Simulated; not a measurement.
**Charge state +2 of Al_N in AlN (F-43m)**

How does the lattice of AlN (F-43m) respond to Al_N at charge +2, and which states lie at the filling edge? The model is a cell of 54 host atoms with 1 N taken out and 1 Al put in.

Program: an electronic-structure code. Level of theory: plane-wave PAW DFT, r2SCAN; relaxation and single points of a defect supercell at fixed charge in a uniform background. Results are calculated unless marked as measured.

### Step 1. The starting structure

The cell holds 54 atoms: 28 Al and 26 N. Cell: a = 9.270 Å, b = 9.270 Å, c = 9.270 Å, α = 60.0°, β = 60.0°, γ = 60.0°. It derives from AlN (space group F-43m). Nearest the centre at fractional (0.417, 0.417, 0.417): Al28 at 0.00 Å, Al27 at 1.89 Å, Al45 at 1.89 Å, Al33 at 1.89 Å, Al29 at 1.89 Å, N40 at 3.09 Å, N44 at 3.09 Å, N34 at 3.09 Å. The cell carries charge +2.

Coordinates:

```xyz
54
Lattice="0.0000 6.5546 6.5546 6.5546 0.0000 6.5546 6.5546 6.5546 0.0000" Properties=species:S:1:pos:R:3 pbc="T T T"
Al    0.0000    0.0000    0.0000
N     1.0924    1.0924    1.0924
Al    2.1849    2.1849    0.0000
N     3.2773    3.2773    1.0924
Al    4.3698    4.3698    0.0000
N     5.4622    5.4622    1.0924
Al    2.1849    0.0000    2.1849
N     3.2773    1.0924    3.2773
Al    4.3698    2.1849    2.1849
N     5.4622    3.2773    3.2773
Al    6.5546    4.3698    2.1849
N     7.6471    5.4622    3.2773
Al    4.3698    0.0000    4.3698
N     5.4622    1.0924    5.4622
Al    6.5546    2.1849    4.3698
N     7.6471    3.2773    5.4622
Al    8.7395    4.3698    4.3698
N     9.8320    5.4622    5.4622
Al    0.0000    2.1849    2.1849
N     1.0924    3.2773    3.2773
Al    2.1849    4.3698    2.1849
N     3.2773    5.4622    3.2773
Al    4.3698    6.5546    2.1849
N     5.4622    7.6471    3.2773
Al    2.1849    2.1849    4.3698
N     3.2773    3.2773    5.4622
Al    4.3698    4.3698    4.3698
Al    5.4622    5.4622    5.4622
Al    6.5546    6.5546    4.3698
N     7.6471    7.6471    5.4622
Al    4.3698    2.1849    6.5546
N     5.4622    3.2773    7.6471
Al    6.5546    4.3698    6.5546
N     7.6471    5.4622    7.6471
Al    8.7395    6.5546    6.5546
N     9.8320    7.6471    7.6471
Al    0.0000    4.3698    4.3698
N     1.0924    5.4622    5.4622
Al    2.1849    6.5546    4.3698
N     3.2773    7.6471    5.4622
Al    4.3698    8.7395    4.3698
N     5.4622    9.8320    5.4622
Al    2.1849    4.3698    6.5546
N     3.2773    5.4622    7.6471
Al    4.3698    6.5546    6.5546
N     5.4622    7.6471    7.6471
Al    6.5546    8.7395    6.5546
N     7.6471    9.8320    7.6471
Al    4.3698    4.3698    8.7395
N     5.4622    5.4622    9.8320
Al    6.5546    6.5546    8.7395
N     7.6471    7.6471    9.8320
Al    8.7395    8.7395    8.7395
N     9.8320    9.8320    9.8320
```

The host's dielectric constants go in as inputs: 4.64 for the electrons alone, 8.52 with the ions, computed on the host (DFPT, PBEsol, on the r2SCAN cell), and a cell off the functional's own equilibrium shifts the ionic part.

The cell's shortest repeat is 9.3 Å.

### Step 2. Geometry, r2SCAN

Random displacements of about 0.05 Å break the site symmetry at the start, so that the relaxation can reach a distorted minimum if there is one. Forces are taken at one point at (¼, ¼, ¼). The cell holds 2 electrons fewer than the neutral one, with a uniform background that keeps it neutral on the whole.

qp2.relax/input.yaml reads:

```yaml
crystal:
  lattice:
    - [0.0, 2.18487925, 2.18487925]
    - [2.18487925, 0.0, 2.18487925]
    - [2.18487925, 2.18487925, 0.0]
  atoms:
    - { symbol: Al, position: [0.0, 0.0, 0.0] }
    - { symbol: "N", position: [0.25, 0.25, 0.25] }
  supercell: [3, 3, 3]
  defects: [{ substitution: { at: 27, symbol: Al } }]
total_charge: 2
basis:
  ecutwfc: 500
  xc_grid: 2
hamiltonian:
  xc: r2scan
kpoints:
  mp_grid: { grid: [1, 1, 1], shift: [0.25, 0.25, 0.25] }
scf:
  occupations: { method: fixed }
  max_iter: 80
output:
  forces: true
  charged_corrections: { epsilon: 4.64, static_epsilon: 8.52 }
relax:
  f_tol: 0.02
  max_steps: 80
  random_displacement: { amplitude: 0.05, seed: 9925 }
checkpoint:
  write: "../qp2.relax.run"
  compress: false
  write_wavefunctions: true
  write_every: 100000
```

Run with:

```sh
$ dft run input.yaml --threads 4 --pin off --max-ram 7536MiB --backend cpu --events-out ev --progress --plain --runs-dir out
```

Numbers of over 12 decimals in the logs are rounded to 6 here.

Log:

```text
[... repeated set-up lines and file paths are left out, and long positions are rounded to six places ...]
Engine: dft, aarch64-unknown-linux-gnu
Pseudopotentials: kind: paw
Pseudopotential: Al, paw, valence charge 3, recommended cutoff 500 eV (meta_gga), Al.paw
Pseudopotential: N, paw, valence charge 5, recommended cutoff 500 eV (meta_gga), N.paw
Functional definition: r2SCAN
  parameter k0 = 0.174
  parameter k1 = 0.065
  parameter a1 = 4.9479
  exchange = r2scan_x(k0 = k0, k1 = k1, a1 = a1)
  correlation = r2scan_c
Crystal: 54 atoms, lattice volume = 563.217 Å³
Basis set: ecut = 500 eV, 14331 PW (Γ), exchange–correlation on 144×144×144 points (8 copies of the dense FFT grid, shifted against one another)
Bands: 160, of which v1, the nominal top of the filled ones, is band 106 counted from 1 (105 counted from 0)
Symmetry: 1 space group operations
k-points: 1
Non-local potential: Al, projectors of the file, l = 0: 2, l = 1: 2, l = 2: 1
Non-local potential: N, projectors of the file, l = 0: 2, l = 1: 2, l = 2: 1
PAW form: soft (Blöchl's): semilocal exchange-correlation on the pseudo side does not see the compensation charge
PAW frozen core: Al, regenerated for the run's functional (the file was generated under x = pbe(κ = 0.804, μ = 0.219515), c = pbe(β = 0.066725))
PAW frozen core: N, regenerated for the run's functional (the file was generated under x = pbe(κ = 0.804, μ = 0.219515), c = pbe(β = 0.066725))
PAW one-centre angular grid: Al, 302 points (default); XC on 160 Gauss nodes
PAW one-centre angular grid: N, 302 points (default); XC on 160 Gauss nodes
Initial density: superposition of atomic densities (neutral atoms scaled as one to the charged cell's electrons: chi_scale 0, normalization atom), corrected by the library's trained network
Initial wavefunctions: pseudopotential atomic-orbital guess
Functional: x = r2scan, c = r2scan; τ floored in thin density (d = 2e-4 eV/Å³)
SCF iter   1: F=—  HF=-25215.909616 eV  |F-HF|=—  |Δ(HF+E_count)|=         —  Δρ=2.62e-2  dr2=9.55e0  dr2_τ=5.01e0  ethr=1.77e-3  ⟨swp⟩=4.0  Hψ=557  notcnv=0  defer=52
preconditioner: auto → Resta (q_TF=auto, 2.318 Å⁻¹)  ε∞=3.6  [insulator: Δε(μ)=0.386 eV  Ē_g=14.023 eV  n_scr=112 (ndim 8)  ℏωp=22.8 eV  f_vac=0.000  ε∞_Penn≈3.6]
SCF iter   2: F=—  HF=-25215.439054 eV  |F-HF|=—  |Δ(HF+E_count)|=   4.71e-1  Δρ=1.02e-2  dr2=8.71e-1  dr2_τ=8.97e-2  ethr=1.77e-3  ⟨swp⟩=3.0  Hψ=262  notcnv=0  defer=52
SCF iter   3: F=—  HF=-25215.282167 eV  |F-HF|=—  |Δ(HF+E_count)|=   1.57e-1  Δρ=5.64e-3  dr2=2.09e-1  dr2_τ=9.85e-3  ethr=4.11e-4  ⟨swp⟩=2.0  Hψ=250  notcnv=0  defer=52
SCF iter   4: F=—  HF=-25215.351195 eV  |F-HF|=—  |Δ(HF+E_count)|=   6.90e-2  Δρ=1.28e-2  dr2=1.44e0  dr2_τ=4.03e-2  ethr=9.85e-5  ⟨swp⟩=3.0  Hψ=193  notcnv=0  defer=52  recentre
SCF iter   5: F=—  HF=-25215.268418 eV  |F-HF|=—  |Δ(HF+E_count)|=   8.28e-2  Δρ=2.71e-3  dr2=5.95e-2  dr2_τ=3.46e-3  ethr=9.85e-5  ⟨swp⟩=2.0  Hψ=154  notcnv=0  defer=52
SCF iter   6: F=—  HF=-25215.260221 eV  |F-HF|=—  |Δ(HF+E_count)|=   8.20e-3  Δρ=1.32e-3  dr2=1.45e-2  dr2_τ=3.50e-4  ethr=2.81e-5  ⟨swp⟩=3.0  Hψ=215  notcnv=0  defer=52
SCF iter   7: F=—  HF=-25215.263655 eV  |F-HF|=—  |Δ(HF+E_count)|=   3.43e-3  Δρ=4.66e-3  dr2=1.90e-1  dr2_τ=3.68e-3  ethr=6.85e-6  ⟨swp⟩=2.0  Hψ=192  notcnv=0  defer=52  recentre
SCF iter   8: F=—  HF=-25215.259332 eV  |F-HF|=—  |Δ(HF+E_count)|=   4.32e-3  Δρ=6.69e-4  dr2=3.41e-3  dr2_τ=1.04e-4  ethr=6.85e-6  ⟨swp⟩=2.0  Hψ=113  notcnv=0  defer=52
SCF iter   9: F=—  HF=-25215.259092 eV  |F-HF|=—  |Δ(HF+E_count)|=   2.39e-4  Δρ=6.99e-4  dr2=4.10e-3  dr2_τ=6.71e-5  ethr=1.61e-6  ⟨swp⟩=2.0  Hψ=161  notcnv=0  defer=52
SCF iter  10: F=—  HF=-25215.259048 eV  |F-HF|=—  |Δ(HF+E_count)|=   4.46e-5  Δρ=2.56e-4  dr2=5.30e-4  dr2_τ=1.79e-5  ethr=1.61e-6  ⟨swp⟩=1.0  Hψ=110  notcnv=0  defer=52
SCF iter  11: F=—  HF=-25215.259069 eV  |F-HF|=—  |Δ(HF+E_count)|=   2.10e-5  Δρ=3.86e-4  dr2=1.26e-3  dr2_τ=1.09e-5  ethr=2.50e-7  ⟨swp⟩=1.0  Hψ=110  notcnv=0  defer=52  recentre
SCF iter  12: F=—  HF=-25215.259054 eV  |F-HF|=—  |Δ(HF+E_count)|=   1.48e-5  Δρ=1.41e-4  dr2=1.86e-4  dr2_τ=4.24e-6  ethr=2.50e-7  ⟨swp⟩=1.0  Hψ=110  notcnv=0  defer=52
SCF iter  13: F=—  HF=-25215.259047 eV  |F-HF|=—  |Δ(HF+E_count)|=   7.20e-6  Δρ=1.06e-4  dr2=9.92e-5  dr2_τ=1.28e-6  ethr=8.77e-8  ⟨swp⟩=1.0  Hψ=110  notcnv=0  defer=52
SCF iter  14: F=-25215.259045 eV  HF=-25215.259045 eV  |F-HF|=6.56e-7  |Δ(HF+E_count)|=   1.28e-6  Δρ=1.17e-5  dr2=1.07e-6  dr2_τ=7.24e-8  ethr=4.72e-9  ⟨swp⟩=3.0  Hψ=458  notcnv=0
SCF 1 converged in 14 iterations: F = -25215.259045 eV  dr2 = 1.07e-6
  greatest PAW one-centre occupation: 0.799 electrons in one spin orbital (limit 2), on the N atom at site 31 (counted from 0), in its partial waves of l = 0
relax step   1: F+E_penalty+E_count = -25215.25904481 eV  Δ(F+E_penalty+E_count) = +0.000e0 eV  max|allowed force component| = 9.656e0 eV/Å  Δτ_max = 0.0000 Å  (14 SCF iters, dr2 threshold 1.00e-5 eV, accepted)
[... the SCF cycles and remarks between the steps are left out from here to the last step ...]
relax step   2: F+E_penalty+E_count = -25223.38218390 eV  Δ(F+E_penalty+E_count) = -8.123e0 eV  max|allowed force component| = 4.926e0 eV/Å  Δτ_max = 0.1949 Å  (8 SCF iters, dr2 threshold 1.00e-4 eV, accepted)
relax step   3: F+E_penalty+E_count = -25226.86664377 eV  Δ(F+E_penalty+E_count) = -3.484e0 eV  max|allowed force component| = 1.085e0 eV/Å  Δτ_max = 0.1970 Å  (7 SCF iters, dr2 threshold 1.00e-4 eV, accepted)
relax step   4: F+E_penalty+E_count = -25227.29922182 eV  Δ(F+E_penalty+E_count) = -4.326e-1 eV  max|allowed force component| = 3.877e-1 eV/Å  Δτ_max = 0.0975 Å  (6 SCF iters, dr2 threshold 7.35e-5 eV, accepted)
relax step   5: F+E_penalty+E_count = -25227.33126273 eV  Δ(F+E_penalty+E_count) = -3.204e-2 eV  max|allowed force component| = 2.490e-1 eV/Å  Δτ_max = 0.0471 Å  (5 SCF iters, dr2 threshold 9.40e-6 eV, accepted)
relax step   6: F+E_penalty+E_count = -25227.36265661 eV  Δ(F+E_penalty+E_count) = -3.139e-2 eV  max|allowed force component| = 2.124e-1 eV/Å  Δτ_max = 0.0896 Å  (6 SCF iters, dr2 threshold 7.92e-6 eV, accepted)
relax step   7: F+E_penalty+E_count = -25227.41360893 eV  Δ(F+E_penalty+E_count) = -5.095e-2 eV  max|allowed force component| = 6.941e-1 eV/Å  Δτ_max = 0.1792 Å  (6 SCF iters, dr2 threshold 1.86e-5 eV, accepted)
relax step   8: F+E_penalty+E_count = -25227.54192772 eV  Δ(F+E_penalty+E_count) = -1.283e-1 eV  max|allowed force component| = 1.105e0 eV/Å  Δτ_max = 0.1938 Å  (6 SCF iters, dr2 threshold 1.00e-4 eV, accepted)
[...]
relax step  15: F+E_penalty+E_count = -25229.00884725 eV  Δ(F+E_penalty+E_count) = -1.152e-1 eV  max|allowed force component| = 7.864e-1 eV/Å  Δτ_max = 0.1952 Å  (6 SCF iters, dr2 threshold 1.00e-4 eV, accepted)
relax step  16: F+E_penalty+E_count = -25229.11206536 eV  Δ(F+E_penalty+E_count) = -1.032e-1 eV  max|allowed force component| = 3.151e-1 eV/Å  Δτ_max = 0.0720 Å  (5 SCF iters, dr2 threshold 1.00e-4 eV, accepted)
relax step  17: F+E_penalty+E_count = -25228.77587548 eV  Δ(F+E_penalty+E_count) = +3.362e-1 eV  max|allowed force component| = 1.162e0 eV/Å  Δτ_max = 0.1972 Å  (6 SCF iters, dr2 threshold 1.59e-5 eV, rejected (line search))
relax step  18: F+E_penalty+E_count = -25229.15582516 eV  Δ(F+E_penalty+E_count) = -4.376e-2 eV  max|allowed force component| = 1.300e-1 eV/Å  Δτ_max = 0.0510 Å  (8 SCF iters, accepted)
relax step  19: F+E_penalty+E_count = -25229.11406330 eV  Δ(F+E_penalty+E_count) = +4.176e-2 eV  max|allowed force component| = 7.385e-1 eV/Å  Δτ_max = 0.1000 Å  (6 SCF iters, dr2 threshold 2.71e-6 eV, rejected (line search))
relax step  20: F+E_penalty+E_count = -25229.16730314 eV  Δ(F+E_penalty+E_count) = -1.148e-2 eV  max|allowed force component| = 9.451e-2 eV/Å  Δτ_max = 0.0349 Å  (7 SCF iters, accepted)
relax step  21: F+E_penalty+E_count = -25229.16812110 eV  Δ(F+E_penalty+E_count) = -8.180e-4 eV  max|allowed force component| = 1.773e-1 eV/Å  Δτ_max = 0.0265 Å  (6 SCF iters, dr2 threshold 1.52e-6 eV, accepted)
relax step  22: F+E_penalty+E_count = -25229.16959922 eV  Δ(F+E_penalty+E_count) = -1.478e-3 eV  max|allowed force component| = 3.895e-2 eV/Å  Δτ_max = 0.0081 Å  (4 SCF iters, dr2 threshold 1.66e-5 eV, accepted)
relax step  23: F+E_penalty+E_count = -25229.16986312 eV  Δ(F+E_penalty+E_count) = -2.639e-4 eV  max|allowed force component| = 2.552e-2 eV/Å  Δτ_max = 0.0051 Å  (6 SCF iters, accepted)
SCF iter   1: F=—  HF=-25229.170232 eV  |F-HF|=—  |Δ(HF+E_count)|=         —  Δρ=1.22e-4  dr2=1.20e-4  dr2_τ=1.48e-4  ethr=5.96e-7  ⟨swp⟩=4.0  Hψ=317  notcnv=0  defer=52
SCF iter   2: F=—  HF=-25229.170195 eV  |F-HF|=—  |Δ(HF+E_count)|=   3.75e-5  Δρ=5.46e-5  dr2=2.10e-5  dr2_τ=8.69e-7  ethr=5.66e-8  ⟨swp⟩=2.0  Hψ=248  notcnv=0  defer=49
SCF iter   3: F=—  HF=-25229.169965 eV  |F-HF|=—  |Δ(HF+E_count)|=   2.30e-4  Δρ=1.84e-5  dr2=1.80e-6  dr2_τ=3.43e-7  ethr=9.90e-9  ⟨swp⟩=2.0  Hψ=191  notcnv=0  defer=49
SCF iter   4: F=—  HF=-25229.169965 eV  |F-HF|=—  |Δ(HF+E_count)|=   8.56e-8  Δρ=5.30e-6  dr2=1.70e-7  dr2_τ=8.91e-9  ethr=8.49e-10  ⟨swp⟩=2.0  Hψ=214  notcnv=0  defer=49
SCF iter   5: F=-25229.169965 eV  HF=-25229.169965 eV  |F-HF|=9.99e-9  |Δ(HF+E_count)|=   3.65e-8  Δρ=1.81e-6  dr2=2.10e-8  dr2_τ=2.78e-9  ethr=4.72e-11  ⟨swp⟩=4.0  Hψ=377  notcnv=0
SCF 24 converged in 5 iterations: F = -25229.169965 eV  dr2 = 2.10e-8
relax step  24: F+E_penalty+E_count = -25229.16996461 eV  Δ(F+E_penalty+E_count) = -1.015e-4 eV  max|allowed force component| = 5.784e-3 eV/Å  Δτ_max = 0.0013 Å  (5 SCF iters, accepted)
NSCF: frozen V_eff on 1 k-points
the band table was solved once a step of the walk had ended and its energy, with any forces and stress, was formed, with the checks that follow a solve (951 applications of the Hamiltonian). They found nothing against the state; [...]
iter 1 solved again at ethr=9.93e-12 eV; its pass at ethr=3.10e-3 eV (dr2=2.11e-8 eV) is discarded
SCF iter   1: F=—  HF=-25229.169965 eV  |F-HF|=—  |Δ(HF+E_count)|=         —  Δρ=1.81e-6  dr2=2.10e-8  dr2_τ=2.77e-9  ethr=9.93e-12  ⟨swp⟩=1.0  Hψ=444  notcnv=0
SCF iter   2: F=-25229.169965 eV  HF=-25229.169965 eV  |F-HF|=9.75e-10  |Δ(HF+E_count)|=   1.60e-9  Δρ=6.57e-7  dr2=2.75e-9  dr2_τ=5.04e-10  ethr=9.91e-12  ⟨swp⟩=3.0  Hψ=376  notcnv=0
SCF 25 converged in 2 iterations: F = -25229.169965 eV  dr2 = 2.75e-9
NSCF: frozen V_eff on 1 k-points
the band table was solved once a step of the walk had ended and its energy, with any forces and stress, was formed, with the checks that follow a solve (637 applications of the Hamiltonian). They found nothing against the state; [...]
SCF converged after 2 iterations
Free energy (F): -25229.169965 eV
Harris-Foulkes:  -25229.169965 eV  (|F-HF|=9.75e-10)
Internal energy: -25229.169965 eV  (E = F + TS)
E sigma→0 (E₀):  -25229.169965 eV
Fermi energy:    10.045342 eV
--- Per-component energies (eV) ---
  E_band       = 335.026099
  E_kinetic    = 4220.689679
  E_local      = -6007.605509  (includes V_loc(G=0)·N_el)
  E_nonlocal   = 1430.771997
  E_hartree    = 2142.306324
  E_xc         = -2630.537882
  E_vxc        = -3141.546689  (∫ρ·V_xc dr)
  E_paw        = -16611.728557  (= ΣΔE_a)
  E_vpaw       = -619.747643  (= ΣTr[D̂ρ^β])
  E_aug_tail   = 0.000435  (compensation charges beyond the density's cutoff)
  E_vtau       = 167.851239  (kinetic-family band-sum trace: ∫τ·v_τ [+ j·A + Jᵃ·Aᵃ] dr)
  E_ewald      = -7770.614748
  E_core_change = -2.451705  (= ΣΔE_core)
  E_smearing   = -0.000000  (= −TS)
  E_closure    = 0.000000  (closes the sum)
  E_deformation_potential = 34.891898  (in the stress; not in F)
  Σ components = -25229.169965   (vs F -25229.169965, Δ=0.00e0)
--- Forces (eV/Å), atoms counted from 1 ---
  atom   1  Al     0.00077261    -0.00029856    -0.00089715
  atom   2  N     -0.00113878    -0.00289965     0.00061649
  [... 7 atoms left out ...]
  atom  10  N      0.00165309     0.00031465    -0.00332721
  [... 11 atoms left out ...]
  atom  22  N      0.00099296     0.00152167     0.00019018
  [... 4 atoms left out ...]
  atom  27  Al    -0.00230807     0.00004688     0.00060635
  atom  28  Al    -0.00099370    -0.00260244    -0.00022267
  atom  29  Al    -0.00152858     0.00181642    -0.00007615
  atom  30  N     -0.00035385     0.00081034    -0.00038558
  [... 1 atom left out ...]
  atom  32  N     -0.00610131     0.00275700     0.00110444
  atom  33  Al     0.00108931    -0.00013027     0.00008190
  atom  34  N     -0.00032343     0.00043433    -0.00049885
  [... 10 atoms left out ...]
  atom  45  Al    -0.00029148     0.00256822    -0.00211997
  [... 9 atoms left out ...]
  max |Σ_I F_I| component: 1.78e-2 eV/Å
--- Charged-cell corrections in eV (Makov–Payne, q = +2.000 e, ε = 8.520) ---
  F (periodic)     = -25229.169965  (uncorrected; the corrections below are reported, never added to it)
  E_corr1          = +1.182197  (monopole, q²α_M/2εL)
  F Makov-Payne    = -25227.987768  (F + E_corr1; no measured alignment; for a localised charge, not one spread in a band: unchecked)
  no potential alignment in this run, which stands beside a crystal: run the host's input off dft write-host-input, and read the two finished runs by dft place-levels (neither reads a slab, a wire or a sheet, whose cell leaves a vacuum)
--- Band table (eV) ---
  k-point 0: bands = ["-9.0820", "-8.3984", "-7.9919", "-7.9347", [... 152 left out ...] "18.3305", "18.3798", "18.4360", "18.5574"]
--- Relaxed structure (24 steps of the walk, 22 accepted, 0 SCFs on fresh bases) ---
  F+E_penalty+E_count = -25229.16996461 eV   max|allowed force component| = 5.784e-3 eV/Å
  atoms:
    - { symbol: Al, position: [-0.002459, -0.002019, 0.002630] }
    - { symbol: N, position: [0.079420, 0.079869, 0.089229] }
    [... 7 atoms left out ...]
    - { symbol: N, position: [0.075799, 0.414508, 0.421078] }
    [... 11 atoms left out ...]
    - { symbol: N, position: [0.414080, 0.076191, 0.421089] }
    [... 4 atoms left out ...]
    - { symbol: Al, position: [0.314064, 0.314448, 0.338178] }
    - { symbol: Al, position: [0.486469, 0.486982, 0.183371] }
    - { symbol: Al, position: [0.336088, 0.336729, 0.678188] }
    - { symbol: N, position: [0.417704, 0.418196, 0.760840] }
    [... 1 atom left out ...]
    - { symbol: N, position: [0.419658, 0.733360, 0.093431] }
    - { symbol: Al, position: [0.322232, 0.667283, 0.368093] }
    - { symbol: N, position: [0.419010, 0.753952, 0.423281] }
    [... 10 atoms left out ...]
    - { symbol: Al, position: [0.666933, 0.322710, 0.367877] }
    [... 9 atoms left out ...]
```

Elapsed: 2.8 min, on 4 threads of Arm Neoverse V1, shared host; peak memory 1.1 GiB; 11 min of CPU time.

The steps of the relaxation (22 of 24):

```csv
step,energy less that of the first step (eV),largest force component (eV/Å)
1,0.0000,9.6556
2,-8.1231,4.9261
3,-11.6076,1.0848
4,-12.0402,0.3877
5,-12.0722,0.2490
6,-12.1036,0.2124
8,-12.2829,1.1051
9,-12.4800,1.2329
10,-12.7080,0.9357
11,-12.9531,0.5592
12,-13.1722,0.7101
13,-13.2875,1.1693
14,-13.6346,0.8574
15,-13.7498,0.7864
16,-13.8530,0.3151
17,-13.5168,1.1623
19,-13.8550,0.7385
20,-13.9083,0.0945
21,-13.9091,0.1773
22,-13.9106,0.0390
23,-13.9108,0.0255
24,-13.9109,0.0058
```

Relaxation steps 17, 19 were tried and not accepted.

The atoms that moved most (Å, from the sites as typed, ahead of the random displacement, the mean shift of all atoms taken out):

| atom | dx | dy | dz | length |
| --- | --- | --- | --- | --- |
| Al28 | -1.068 | -1.068 | 0.919 | 1.768 |
| Al33 | 0.232 | 0.158 | -0.068 | 0.289 |
| Al45 | 0.157 | 0.232 | -0.067 | 0.288 |
| Al27 | -0.092 | -0.091 | -0.249 | 0.281 |
| Al31 | -0.018 | -0.204 | -0.013 | 0.205 |
| Al43 | -0.204 | -0.018 | -0.012 | 0.205 |
| Al29 | 0.098 | 0.097 | 0.041 | 0.144 |
| Al49 | 0.026 | 0.026 | 0.139 | 0.144 |

The largest force component ends at 0.0058 eV/Å, within the tolerance of 0.02 eV/Å. The energy fell by 13.91 eV, counted from the randomly displaced start.

Neighbours of Al28 at the end:

```
atom  distance (Å)
 N32         1.869
 N44         1.869
 N26         1.872
Al27         2.267
Al45         2.398
Al33         2.399
Al31         2.419
Al43         2.419
```

[end of part 1 of 2]

[Logs are printed without paths, hosts, clocks, repeated set-up lines and the standing remarks that a program may print on its own settings, such as how far it seeks lower states.]

[Hosts, paths, dates, database ids (printed as entryN), source tags and the programs' standing remarks are cut or masked in the printed files.]

[A defect's name tells the site on which it was built; relaxed atoms can leave that site.]

[For some hosts the program warned that the k-mesh of the response run may be too coarse for force constants and the static dielectric constant; such warnings are not shown here.]
